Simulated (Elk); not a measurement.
# Which kernel shows the exciton? All-electron spectra of SrCl2 (Fm-3m)

Wanted: ε₂ and ε(0) of SrCl2 (Fm-3m) at five levels, with cost.

Main program and level: Elk 11.2.3 (patched build); PBE with a scissors shift, linear response and BSE, all-electron APW+lo.

Most raw output is cut from this account.

**1. Set-up**

Symmetry: Fm-3m, No. 225, cubic system. The conventional cell has a = 6.977 Å, b = 6.977 Å, c = 6.977 Å, α = 90.00°, β = 90.00°, γ = 90.00°. Sr has 8 Cl at 3.02 Å nearest. Cl has 4 Sr at 3.02 Å nearest. Farther neighbours and most contacts between anions are not listed.

The cell and positions come from the Crystallography Open Database and are kept as given unless a step says otherwise.

**2. Ground state**

File elk.in:

```
tasks
  0

xctype
  20

rgkmax
  8.5

gmaxvr
  18.0

lmaxapw
  10

lmaxo
  8

nxlo
  2

lorbcnd
  .true.

autolinengy
  .true.

tshift
  .false.

ngridk
  6 6 6

swidth
  0.0005

maxscl
  80

sppath
  './'

avec
  -0.0000000000 6.5920261268 6.5920261268
  6.5920261268 -0.0000000000 6.5920261268
  6.5920261268 6.5920261268 -0.0000000000

atoms
  2
  'Sr.in'
  1
  0.0000000000 0.0000000000 0.0000000000
  'Cl.in'
  2
  0.2500000000 0.2500000000 0.2500000000
  0.7500000000 0.7500000000 0.7500000000
```

Command:

```sh
$ OMP_NUM_THREADS=4 elk > log
```

Wall time 21 s (4 threads of Arm Neoverse V1, shared host); peak memory 0.29 GiB; 63 s of CPU time.

Gap 5.35 eV, least direct gap 5.51 eV on this mesh.

**3. TB09 potential**

The TB09 potential is fitted to give wider gaps than a GGA at the cost of a density functional; the difference of the two least direct gaps sets the scissors shift.

elk.in: that of step 2 with these lines changed.

```diff
@@ -4,3 +4,3 @@
 xctype
-  20
+  100 208 12
 
@@ -18,9 +18,3 @@
 
-nxlo
-  2
-
 lorbcnd
-  .true.
-
-autolinengy
   .true.
@@ -37,3 +31,12 @@
 maxscl
-  80
+  35
+
+mixtype
+  3
+
+epspot
+  1.e-5
+
+epsengy
+  1.0
```

Command:

```sh
$ OMP_NUM_THREADS=4 elk > log
```

Wall time 71 s (4 threads); peak memory 0.3 GiB.

Gap 7.56 eV, least direct gap 7.56 eV on this mesh. The potential's own target was not met, but the gap had settled. The shift taken is 2.047 eV.

**4. Shifted mesh for spectra**

Spectra converge faster on a mesh shifted off the symmetry points, so the states are solved again there.

elk.in: that of step 3 with these lines changed.

```diff
@@ -4,3 +4,3 @@
 xctype
-  100 208 12
+  20
 
@@ -18,3 +18,9 @@
 
+nxlo
+  2
+
 lorbcnd
+  .true.
+
+autolinengy
   .true.
@@ -25,3 +31,3 @@
 ngridk
-  6 6 6
+  4 4 4
 
@@ -31,12 +37,9 @@
 maxscl
-  35
+  80
 
-mixtype
-  3
+vkloff
+  0.05 0.15 0.25
 
-epspot
-  1.e-5
-
-epsengy
-  1.0
+nempty
+  10
```

Command:

```sh
$ OMP_NUM_THREADS=4 elk > log
```

Run time: 61 s. Hardware: 4 threads; peak memory 0.32 GiB; 3.7 min of CPU time.

Gap 5.43 eV, least direct gap 5.56 eV on this mesh.

**5. Independent particles**

The simplest spectrum: a sum over transitions, no local fields.

elk.in: that of step 4 with these lines changed.

```diff
@@ -1,3 +1,4 @@
 tasks
-  0
+  120
+  121
 
@@ -33,8 +34,2 @@
 
-swidth
-  0.0005
-
-maxscl
-  80
-
 vkloff
@@ -44,2 +39,20 @@
   10
+
+swidth
+  0.00551
+
+scissor
+  0.07522
+
+gmaxrf
+  2.5
+
+wplot
+  331 100 0
+  0.0 0.6086
+
+optcomp
+  1 1
+  2 2
+  3 3
```

Command:

```sh
$ OMP_NUM_THREADS=4 elk > log
```

The job ended after 3.3 s (4 threads; peak memory 0.21 GiB).

ε(0) = 2.82, tallest peak 6.64 at 9.91 eV.

**6. RPA with local fields**

Local fields come in through the Hartree kernel.

elk.in: that of step 5 with these lines changed.

```diff
@@ -1,4 +1,3 @@
 tasks
-  120
-  121
+  320
 
@@ -47,3 +46,3 @@
 gmaxrf
-  2.5
+  1.5
 
@@ -57,2 +56,5 @@
   3 3
+
+fxctype
+  1
```

Command:

```sh
$ OMP_NUM_THREADS=4 elk > log
```

It took 14 s on 4 threads; peak memory 0.24 GiB.

ε(0) = 2.47, tallest peak 4.74 at 9.96 eV.

**7. Bootstrap kernel**

The bootstrap kernel is long-ranged and tied to the screening, and can bind an exciton.

elk.in: that of step 6 with these lines changed.

```diff
@@ -58,3 +58,3 @@
 fxctype
-  1
+  210
```

Command:

```sh
$ OMP_NUM_THREADS=4 elk > log
```

Elapsed: 14 s, on 4 threads; peak memory 0.24 GiB; 53 s of CPU time.

ε(0) = 2.90, tallest peak 9.98 at 8.96 eV.

**8. Adiabatic LDA kernel**

A local kernel lacks the 1/q² term that binds excitons in a solid.

elk.in: that of step 7 with these lines changed.

```diff
@@ -58,3 +58,3 @@
 fxctype
-  210
+  3
```

Command:

```sh
$ OMP_NUM_THREADS=4 elk > log
```

The job ended after 18 s (4 threads; peak memory 0.24 GiB).

ε(0) = 2.59, tallest peak 5.04 at 9.96 eV.

**9. Inverse dielectric matrix**

The static inverse dielectric matrix screens the electron-hole attraction in the next steps.

elk.in: that of step 8 with these lines changed.

```diff
@@ -1,3 +1,3 @@
 tasks
-  320
+  180
 
@@ -46,3 +46,3 @@
 gmaxrf
-  1.5
+  2.5
 
@@ -56,5 +56,2 @@
   3 3
-
-fxctype
-  3
```

Command:

```sh
$ OMP_NUM_THREADS=4 elk > log
```

It took 4.1 min on 4 threads; peak memory 0.25 GiB.

**10. BSE**

Light makes an electron and a hole together. The Bethe-Salpeter equation adds their screened attraction and their exchange, in a window of bands around the gap.

elk.in: that of step 9 with these lines changed.

```diff
@@ -1,3 +1,5 @@
 tasks
-  180
+  185
+  186
+  187
 
@@ -57,2 +59,8 @@
 
+nvbse
+  4
+
+ncbse
+  4
+
 sppath
```

Command:

```sh
$ OMP_NUM_THREADS=4 elk > log
```

It took 2.5 min on 4 threads; peak memory 0.28 GiB.

ε(0) = 1.90, tallest peak 6.88 at 7.35 eV; lowest state 6.613 eV.

The ε₂, BSE has structure finer than the step of the table below, so its rows give means over 0.5 eV, whole bins alone (the curve runs from 0 to 16.5 eV). Peaks (eV: height): 6.90: 4.41, 7.35: 6.88.

Broadening 0.15 eV; scissors 2.05 eV from TB09; shifted mesh; transition window only; mean of xx, yy and zz. Limits: finite bands, cutoff and mesh; exciton not shown settled in the k mesh. ε₂, BSE against photon energy; means over each step:

| photon energy (eV) | ε₂, BSE |
| --- | --- |
| 0.5 | 0.00228 |
| 1.0 | 0.00467 |
| 1.5 | 0.00733 |
| 2.0 | 0.0104 |
| 2.5 | 0.0142 |
| 3.0 | 0.0191 |
| 3.5 | 0.0257 |
| 4.0 | 0.0351 |
| 4.5 | 0.0496 |
| 5.0 | 0.0743 |
| 5.5 | 0.123 |
| 6.0 | 0.249 |
| 6.5 | 0.990 |
| 7.0 | 3.72 |
| 7.5 | 5.70 |
| 8.0 | 3.63 |
| 8.5 | 2.86 |
| 9.0 | 1.67 |
| 9.5 | 0.899 |
| 10.0 | 0.641 |
| 10.5 | 0.478 |
| 11.0 | 0.272 |
| 11.5 | 0.0841 |
| 12.0 | 0.0553 |
| 12.5 | 0.0334 |
| 13.0 | 0.0235 |
| 13.5 | 0.0183 |
| 14.0 | 0.0148 |
| 14.5 | 0.0123 |
| 15.0 | 0.0103 |
| 15.5 | 0.00882 |
| 16.0 | 0.00762 |

**11. BSE, triplet (no exchange term)**

elk.in: that of step 10 with these lines changed.

```diff
@@ -65,2 +65,5 @@
 
+hxbse
+  .false.
+
 sppath
```

Command:

```sh
$ OMP_NUM_THREADS=4 elk > log
```

Wall time 2 min (4 threads); peak memory 0.25 GiB.

The lowest triplet lies at 6.578 eV; without spin-orbit coupling triplets are dark, so no spectrum is read.

**12. BSE, no direct term**

elk.in: that of step 11 with these lines changed.

```diff
@@ -65,3 +65,3 @@
 
-hxbse
+hdbse
   .false.
```

Command:

```sh
$ OMP_NUM_THREADS=4 elk > log
```

The job ended after 31 s (4 threads; peak memory 0.27 GiB; 2.5 min of CPU time).

ε(0) = 1.71, tallest peak 6.05 at 10.01 eV; lowest state 7.614 eV.

**13. BSE, fewer transitions**

elk.in: that of step 12 with these lines changed.

```diff
@@ -60,9 +60,6 @@
 nvbse
-  4
+  3
 
 ncbse
-  4
-
-hdbse
-  .false.
+  3
```

Command:

```sh
$ OMP_NUM_THREADS=4 elk > log
```

It took 98 s on 4 threads; peak memory 0.26 GiB.

ε(0) = 1.58, tallest peak 4.53 at 7.40 eV; lowest state 6.626 eV.

**14. BSE, beyond Tamm-Dancoff**

elk.in: that of step 13 with these lines changed.

```diff
@@ -60,6 +60,9 @@
 nvbse
-  3
+  4
 
 ncbse
-  3
+  4
+
+bsefull
+  .true.
```

Command:

```sh
$ OMP_NUM_THREADS=4 elk > log
```

Elapsed: 4.8 min, on 4 threads; peak memory 0.34 GiB.

ε(0) = 1.90, tallest peak 6.89 at 7.35 eV; lowest state 6.613 eV.

**15. BSE, more valence bands than there are**

elk.in: that of step 14 with these lines changed.

```diff
@@ -60,3 +60,3 @@
 nvbse
-  4
+  200
 
@@ -64,5 +64,2 @@
   4
-
-bsefull
-  .true.
```

Command:

```sh
$ OMP_NUM_THREADS=4 elk > log
```

Run time: 0.78 s. Hardware: 4 threads; peak memory 0.17 GiB.

The run stopped with an error after 0.78 s.

The program's words: Error(genidxbse): not enough valence states, reduce nvbse

The fault put into this input: more valence bands than there are.

**16. The spectra together**

All on the shifted 4×4×4 mesh, broadened by 0.15 eV. Times are wall times on 4 threads of Arm Neoverse V1, shared host, good to a factor of about two. BSE times leave out the screening step.

| level | ε(0) | tallest peak (eV) | height | lowest state (eV) | binding (eV) | time |
| --- | --- | --- | --- | --- | --- | --- |
| independent particles | 2.82 | 9.91 | 6.64 | - | - | 3.3 s |
| RPA with local fields | 2.47 | 9.96 | 4.74 | - | - | 14 s |
| bootstrap kernel | 2.90 | 8.96 | 9.98 | - | - | 14 s |
| adiabatic LDA kernel | 2.59 | 9.96 | 5.04 | - | - | 18 s |
| BSE | 1.90 | 7.35 | 6.88 | 6.613 | 0.998 | 2.5 min |
| BSE, triplet (no exchange term) | - | - | - | 6.578 | 1.034 | 2 min |
| BSE, no direct term | 1.71 | 10.01 | 6.05 | 7.614 | -0.002 | 31 s |
| BSE, fewer transitions | 1.58 | 7.40 | 4.53 | 6.626 | 0.985 | 98 s |
| BSE, beyond Tamm-Dancoff | 1.90 | 7.35 | 6.89 | 6.613 | 0.998 | 4.8 min |

**17. What came out**

- PBE gap: 5.35 eV
- TB09 gap: 7.56 eV (loop not fully converged; the shift rests on it)
- lowest exciton, BSE: 6.61 eV (not settled in the k mesh)
- kernel nearest to BSE: bootstrap kernel

In words: Judged by the weight under ε₂ up to 1 eV above the direct gap, bootstrap kernel comes nearest to BSE (48 % of it); the others hold 14 % (independent particles), 11 % (adiabatic LDA kernel) and 11 % (RPA with local fields). BSE puts the lowest exciton at 6.61 eV, 1.00 eV under the least direct gap on this mesh; one mesh cell's Coulomb term is 0.94 eV, so the binding is not shown settled. Local fields lower ε(0) from 2.82 to 2.47. BSE gives 1.90 from its narrow window of bands, against 1.71 without the direct term. No kernel puts its tallest peak under the direct gap; smaller peaks under it are not judged by this test. The variant «triplet (no exchange term)» moves the lowest state by −0.035 eV. The variant «no direct term» moves the lowest state by +1.001 eV. The variant «fewer transitions» moves the lowest state by +0.013 eV. The variant «beyond Tamm-Dancoff» moves the lowest state by under 1 meV. The mesh is coarse, so peak shapes are jagged and only trends between levels carry over. The shifted mesh breaks the symmetry, so axes that should agree can differ.

[Paths, hosts, dates, memory and timing lines, banners, echoed tables and standing remarks are left out of the program output.]

[Logs are printed without paths, hosts, clocks, repeated set-up lines and the standing remarks that a program may print on its own settings, such as how far it seeks lower states.]

[Runs of the session that timed out or met a known fault of the program may be left out.]

[Hosts, paths, dates, database ids (printed as entryN), source tags and the programs' standing remarks are cut or masked in the printed files.]
